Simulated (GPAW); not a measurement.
An input for GPAW 26.7.0 (SrTiO3 (Pm-3m)):

```python
import json
import numpy as np
from gpaw.mpi import world
from gpaw import GPAW

calc = GPAW('gs.gpw').fixed_density(kpts={'size': (6, 6, 6), 'gamma': True},
    nbands=77,
    convergence={'bands': 66},
    txt='nscf.txt')
calc.write('full.gpw', mode='all')
res = {}
kpts = calc.get_ibz_k_points()
res['kpts'] = kpts
res['eigenvalues'] = [calc.get_eigenvalues(kpt=k) for k in range(len(kpts))]
res['n_electrons'] = calc.get_number_of_electrons()

if world.rank == 0:
    with open('result.json', 'w') as f:
        json.dump(res, f, default=lambda x: x.tolist())
```

```sh
mpirun -n 4 gpaw python run.py
```

The stored states that it reads are on a 6×6×6 mesh. Symmetry: Pm-3m, No. 221, cubic system. The conventional cell has a = 3.905 Å, b = 3.905 Å, c = 3.905 Å, α = 90.00°, β = 90.00°, γ = 90.00°. Nearest to Sr lie 12 O at 2.76 Å. Nearest to Ti lie 6 O at 1.95 Å. Nearest to O lie 2 Ti at 1.95 Å and 4 Sr at 2.76 Å. Farther neighbours and most contacts between anions are not listed.

Q: How long will it take on 4 MPI ranks of Arm Neoverse V2, shared host, and how much memory?

It took 17 s; on shared hardware allow 8.6 s to 35 s. Peak host memory was 0.92 GiB.

[Paths, hosts, dates, memory and timing lines, banners, echoed tables and standing remarks are left out of the program output.]

[Logs are printed without paths, hosts, clocks, repeated set-up lines and the standing remarks that a program may print on its own settings, such as how far it seeks lower states.]

[Runs of the session that timed out or met a known fault of the program may be left out.]

[Hosts, paths, dates, database ids (printed as entryN), source tags and the programs' standing remarks are cut or masked in the printed files.]
